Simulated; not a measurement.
# H_i (bond centre, by O) in Na2WO4 (Fd-3m), charge +1, part 2 of 2

How does the lattice of Na2WO4 (Fd-3m) respond to H_i (bond centre, by O) at charge +1, and which states lie at the filling edge? The model is a cell of 56 host atoms with 1 H put in.

Plane-wave PAW DFT, LDA; relaxation and single points of a defect supercell at fixed charge in a uniform background.

So far: The starting structure; Relaxation, LDA.

### Step 3. Levels and charges at this geometry

Level of this step: plane-wave PAW DFT, LDA; single point of a charged defect supercell on the structure relaxed with LDA.

This run also reports how far each state near the gap is spread.

qp1.point/input.yaml

```yaml
crystal:
  checkpoint: "../qp1.relax_smeared.run"
  host: checkpoint
total_charge: 1
basis:
  ecutwfc: 420
  xc_grid: 2
hamiltonian:
  xc: lda
kpoints:
  mp_grid: { grid: [1, 1, 1] }
scf:
  occupations: { method: fermi_dirac, width: 0.01 }
  max_iter: 100
output:
  forces: true
  eigenvalues: true
  charged_corrections:
    epsilon: 2.87
    static_epsilon: 6.09
    defect_position: [0.442943, 0.442943, 0.442943]
  eigenstates: { localisation: true }
  populations: true
  band_densities: [{ bands: [v1, v1] }, { bands: [c1, c1] }]
  write_density: true
  write_potential: true
  volumetric_format: npy
  elf: true
checkpoint:
  write: "../qp1.point.run"
  compress: false
  write_wavefunctions: false
  write_every: 100000
```

Run with:

```console
$ dft run input.yaml --threads 4 --pin off --max-ram 7536MiB --backend cpu --events-out ev --progress --plain --runs-dir out
```

Numbers of over 12 decimals in the logs are rounded to 6 here.

The log of the run:

```text
[...]
crystal.checkpoint: the structure is that of <dir>, a `relax` run, at its step 19: its result, under lda at a charge of 1 e; 57 atoms read, 0 with a starting moment; no density is read with it (checkpoint.read); crystal.structure_sha256 for this input is
[...]
Crystal: 57 atoms, lattice volume = 712.605 Å³
Basis set: ecut = 420 eV, 13949 PW (Γ), exchange–correlation on 120×120×120 points (8 copies of the dense FFT grid, shifted against one another)
Bands: 281, of which v1, the nominal top of the filled ones, is band 224 counted from 1 (223 counted from 0)
Symmetry: 1 space group operations
[...]
k-points: 1
[...]
SCF iter   1: F=—  HF=-122335.968818 eV  |F-HF|=—  |Δ(HF+E_count)|=         —  Δρ=1.61e-2  dr2=2.18e0  ethr=1.77e-3  ⟨swp⟩=7.0  Hψ=929  notcnv=0  defer=40
[...]
SCF iter  11: F=-122335.477320 eV  HF=-122335.477320 eV  |F-HF|=1.19e-8  |Δ(HF+E_count)|=   5.49e-9  Δρ=1.50e-6  dr2=1.80e-8  ethr=2.23e-11  ⟨swp⟩=15.0  Hψ=1987  notcnv=0
SCF 1 converged in 11 iterations: F = -122335.477320 eV  dr2 = 1.80e-8
[...]
SCF converged after 11 iterations
Free energy (F): -122335.477320 eV
[...]
Internal energy: -122335.477320 eV  (E = F + TS)
E sigma→0 (E₀):  -122335.477320 eV
Fermi energy:    6.928675 eV
[...]
--- Forces (eV/Å), atoms counted from 1 ---
  atom   1  Na    -0.00185422     0.00054951    -0.00041449
  atom   2  Na    -0.00002637     0.00072491     0.00050602
  [... 6 atoms left out ...]
  atom   9  Na    -0.00015821    -0.00008422    -0.00121192
  [... 14 atoms left out ...]
  atom  24  W     -0.00349671    -0.00189472    -0.00262007
  atom  25  O      0.00230998    -0.00048716    -0.00180392
  [... 8 atoms left out ...]
  atom  34  O     -0.00042097    -0.00109292     0.00195106
  [... 7 atoms left out ...]
  atom  42  O      0.00501904    -0.00235905    -0.00303930
  [... 4 atoms left out ...]
  atom  47  O     -0.00154726     0.00456178    -0.00169494
  [... 4 atoms left out ...]
  atom  52  O     -0.00359179    -0.00418188     0.00505887
  atom  53  O      0.00410683     0.00804476     0.00004698
  [... 3 atoms left out ...]
  atom  57  H      0.00088932    -0.00048396     0.00309242
  max |Σ_I F_I| component: 1.60e-5 eV/Å
--- Charged-cell corrections in eV (Makov–Payne, q = +1.000 e, ε = 2.870 of the electrons, 6.090 with the ions) ---
[...]
E_corr1          = +0.796884  (monopole, q²α_M/2εL)
  F Makov-Payne    = n/a  (the rows are of the electrons' constant alone; dft place-levels tells what screens the charge)
[...]
--- Band table (eV) ---
[...]
--- Löwdin populations: 57 sites ---
  site symbol       q [e]
     0     Na      8.2722
     1     Na      8.2749
  [... 6 atoms left out ...]
     8     Na      8.2718
  [... 14 atoms left out ...]
    23      W     12.2540
    24      O      6.7202
  [... 8 atoms left out ...]
    33      O      6.7220
  [... 7 atoms left out ...]
    41      O      6.6484
  [... 4 atoms left out ...]
    46      O      6.6353
  [... 4 atoms left out ...]
    51      O      6.6490
    52      O      6.6878
  [... 3 atoms left out ...]
    56      H      0.6682
  spilling = 0.004537 (of n_electrons = 448.000000)
--- Band densities, each state counted as filled ---
  window                                       electrons  max residual (eV)  cut levels
  bands: [v1, v1]                               2.000000             3.3e-9           0
  bands: [c1, c1]                               2.000000             5.8e-5           0
```

It took 4.9 s on 4 threads of Intel Xeon Platinum 8488C (Sapphire Rapids), shared host; peak memory 0.9 GiB; 16 s of CPU time.

From eigenstates.tsv, first k-point; energies on the run's zero. The participation number counts the atoms that a state is spread over, of 57; bands count from 0.

```csv
spin,band,energy (eV),occupation,participation,largest share on,share
both,218,4.715,2.00,18.3,O30,0.13
both,219,4.734,2.00,21.3,O40,0.10
both,220,4.764,2.00,16.4,O27,0.11
both,221,4.768,2.00,15.9,O44,0.13
both,222,4.770,2.00,16.6,O36,0.11
both,223,4.779,2.00,18.4,O45,0.09
both,224,9.072,0.00,4.2,W24,0.45
both,225,9.439,0.00,3.3,W24,0.51
both,226,9.675,0.00,8.4,W17,0.30
both,227,9.812,0.00,5.7,W17,0.38
both,228,9.864,0.00,11.4,W17,0.26
```

Under LDA at the zone centre alone, the highest filled state is spread over 18 of 57 atoms, and the lowest empty one, 4.29 eV above it, is spread over 4 of 57 atoms.

Valence electrons by atom (Löwdin), nearest atoms first, with the excess over far atoms of the same element, which can also hold differences between inequivalent host sites (the log counts sites from 0):

```csv
atom,distance from the centre (Å),electrons,excess
O53,0.92,6.688,-0.029
W24,0.98,12.254,-0.029
H57,1.68,0.668,-
O52,2.23,6.649,-0.068
O42,2.28,6.648,-0.068
O47,2.30,6.635,-0.081
O25,2.98,6.720,0.003
Na9,2.99,8.272,-0.002
```

Smooth density of the highest filled band in the ac plane at fractional y = 0.443, through the centre, with atoms of O within 0.45 Å of it.

Ten steps, logarithmic in the rise over the least value, from '0' (0.00 Å⁻³) to '9' (0.13 Å⁻³), each cell a mean:
```
1000000000000000000134411
1000000000000000001358840
0000000121000000001369950
0000000122000000001257630
0000000011000000000123200
0000000000000000000001000
0001000000000000000000000
0012100000000001100000000
0012100000000002200000000
0000000000000000000000000
0000000000000000000000000
0000000000000000000000000
0000000000000000000122100
0000000000000000001355300
0000000000000000002467510
0000000000000000002477520
0000000000000001001355310
0122210000000123210122100
1355421000000245531000000
2578631000000257752000000
2699731000000246641000000
1478520000000023310000000
0012100000000000000000000
0110000000000000000011101
```
Columns run along a (8.9 Å), rows up along c (8.9 Å). Atoms in or near the plane, at fractional coordinates: O at (0.62, 0.62).

Smooth density of the lowest empty band in the ac plane at fractional y = 0.443, through the centre, with atoms of O within 0.45 Å of it.

Ten steps, logarithmic in the rise over the least value, from '_' (0.00 Å⁻³) to '@' (0.37 Å⁻³), each cell a mean:
```
__________________________________________________
__________________________________________________
__________________________________________________
__________________________________________________
__________________________________________________
____________________________..::::....____________
______..____________________::====--..____________
____..::..__________________==%%##++::____________
______..__________..____....++@@@@**::____________
__________________..----..__::##**==..____________
__________________::++##%%##==::::________________
__________________..==%%@@@@##--__________________
____________________..==**##++::__________________
____________________--**##**::____________________
________________....--**##**==..__________________
____________________::==++++--..__________________
____________________..::----..____________________
______________________......______________________
__________________________________________________
__________________________________________________
__________________________________________________
__________________________________________________
__________________________________________________
..________________________________________________
```
Columns run along a (8.9 Å), rows up along c (8.9 Å). Atoms in or near the plane, at fractional coordinates: O at (0.62, 0.62).

Electrostatic potential energy in the ac plane at fractional y = 0.443, through the centre, with atoms of O within 0.45 Å of it. With pseudopotentials it is smooth inside the atoms' cores, unlike the true potential.

Ten even steps from '_' (-29 eV) to '@' (12 eV), each cell a mean:
```
____==%%@@@@@@@@@@@@@@@@@@@@%%%%%%@@@@@@@@%%**::__
::--**%%@@@@@@@@@@@@@@@@@@%%##++**##@@@@@@**----::
####%%@@@@@@@@@@%%**%%@@@@%%##----##@@@@@@==..--##
@@@@@@@@@@@@@@@@##**%%@@@@@@##++++##@@@@@@##++##@@
@@@@@@@@@@@@@@@@@@@@@@@@@@@@%%%%%%%%@@@@@@@@@@@@@@
@@@@@@@@@@@@@@@@@@@@@@@@@@@@@@@@@@@@@@@@@@@@@@@@@@
@@@@@@@@@@@@@@@@@@@@@@@@@@@@@@@@@@@@@@@@@@%%%%@@@@
@@@@%%**##@@@@@@@@@@@@@@@@@@##==++%%@@@@%%****##%%
@@@@##--**@@@@@@@@@@%%%%####--____**@@@@##--::++%%
@@@@%%##%%@@@@@@@@%%##++====::__..##@@@@%%++==**%%
@@@@@@@@@@@@@@@@@@%%**..____::++##@@@@@@%%%%##%%@@
@@@@@@@@@@@@@@@@@@%%++________**%%@@@@@@@@@@@@@@@@
@@@@%%%%@@@@@@@@@@%%++..____..**%%@@@@@@@@@@@@@@@@
@@%%####%%@@@@@@@@##**++----++##@@@@@@@@@@@@@@@@@@
@@##++==##%%@@@@@@##########%%%%@@@@@@@@@@##%%@@@@
@@%%**++##%%@@@@@@@@@@@@@@@@@@@@@@@@@@@@@@##%%@@@@
@@%%%%%%%%@@@@@@@@@@@@@@@@@@@@@@@@@@@@@@@@@@@@@@@@
@@@@@@@@@@@@@@@@@@@@@@@@@@@@@@@@@@@@@@@@@@@@@@@@@@
@@@@@@@@@@@@@@@@@@%%%%@@@@@@@@@@@@@@@@@@@@@@@@@@@@
@@@@%%##@@@@@@@@######%%@@@@@@%%%%@@@@@@@@@@@@@@@@
%%##--::##@@@@%%**==**%%@@@@@@####@@@@@@@@@@@@%%%%
==++::::##@@@@%%##++**%%@@@@@@%%%%@@@@@@@@@@%%##++
__..==**@@@@@@@@%%%%%%%%@@@@@@@@@@@@@@@@@@@@##--__
____--##@@@@@@@@@@@@@@@@@@@@@@@@@@@@@@@@@@%%**..__
```
Columns run along a (8.9 Å; values clipped at the 3rd and 97th percentile), rows up along c (8.9 Å). Atoms in or near the plane, at fractional coordinates: O at (0.62, 0.62).

From the caveats of place-levels on the LDA run of this state at the zone centre alone, each cut to its opening words:

- charge +1: it parts from the run at its places by a charge that spreads by about 2 Å along one vector (1.5 Å or more is wide), by the spins about the atoms, where the [...]
- charge +1: its only k-point is the zone centre, where a defect's energies can be off by tenths of an eV or more
- charge +1: its alignment with the host at atomic sites is doubtful: the mean over the far sites moves by +0.0917 eV from their farther parts to their nearer, more than [...]
- charge +1: its displacements don't fall off away from the defect: farther atoms stand 0.039 Å off the host's places

### Step 4. Outcome

```
charge                                                                 : +1
total moment                                                           : none, the run has no spin polarisation
energy gained in the first finished relaxation of this state as set up : 24.84 eV, from the start as set up
largest displacement from the places given at the start                : 1.67 Å
neighbours of H57                                                      : O 1.08, O 1.43, Na 2.09, W 2.36, W 2.51, O 2.66, Na 2.71, O 2.72 Å
highest filled state at the first k-point                              : spread over 18 of 57 atoms
lowest empty state at the first k-point                                : 4.29 eV above it, spread over 4 of 57 atoms
```

In words: At charge +1 the cell relaxes by 24.84 eV from its start (a figure that depends in part on that start) in its first finished relaxation; after the last one (LDA) atoms stand up to 1.67 Å from the places given at the start; at the first k-point the highest filled state is spread over 18 of 57 atoms and the lowest empty one lies 4.29 eV above it. place-levels (LDA) holds charge +1 at 0 μB. The energy fell by 24.845 eV from the randomly displaced start; against the sites as typed, H57 ends farthest off, by 1.67 Å, once the mean shift is taken out. H57 ends 1.68 Å from where it was put, so the defect's name tells the start alone. Against a neutral run at the same places, place-levels reads the difference in charge as wide (1.96 Å where it is widest against the cell, wide from 1.55 Å); the carrier so read can be that of either run. What this leaves open: sampling at the zone centre alone can move energies of charged and open-shell states by tenths of an eV or more in cells of this size; the images are only 8.9 Å apart; LDA makes the gap too small and tends to spread out bound carriers; spin–orbit coupling, which can matter with heavy atoms, is left out.

[Logs are printed without paths, hosts, clocks, repeated set-up lines and the standing remarks that a program may print on its own settings, such as how far it seeks lower states.]

[Hosts, paths, dates, database ids (printed as entryN), source tags and the programs' standing remarks are cut or masked in the printed files.]

[A defect's name tells the site on which it was built; relaxed atoms can leave that site.]

[For some hosts the program warned that the k-mesh of the response run may be too coarse for force constants and the static dielectric constant; such warnings are not shown here.]
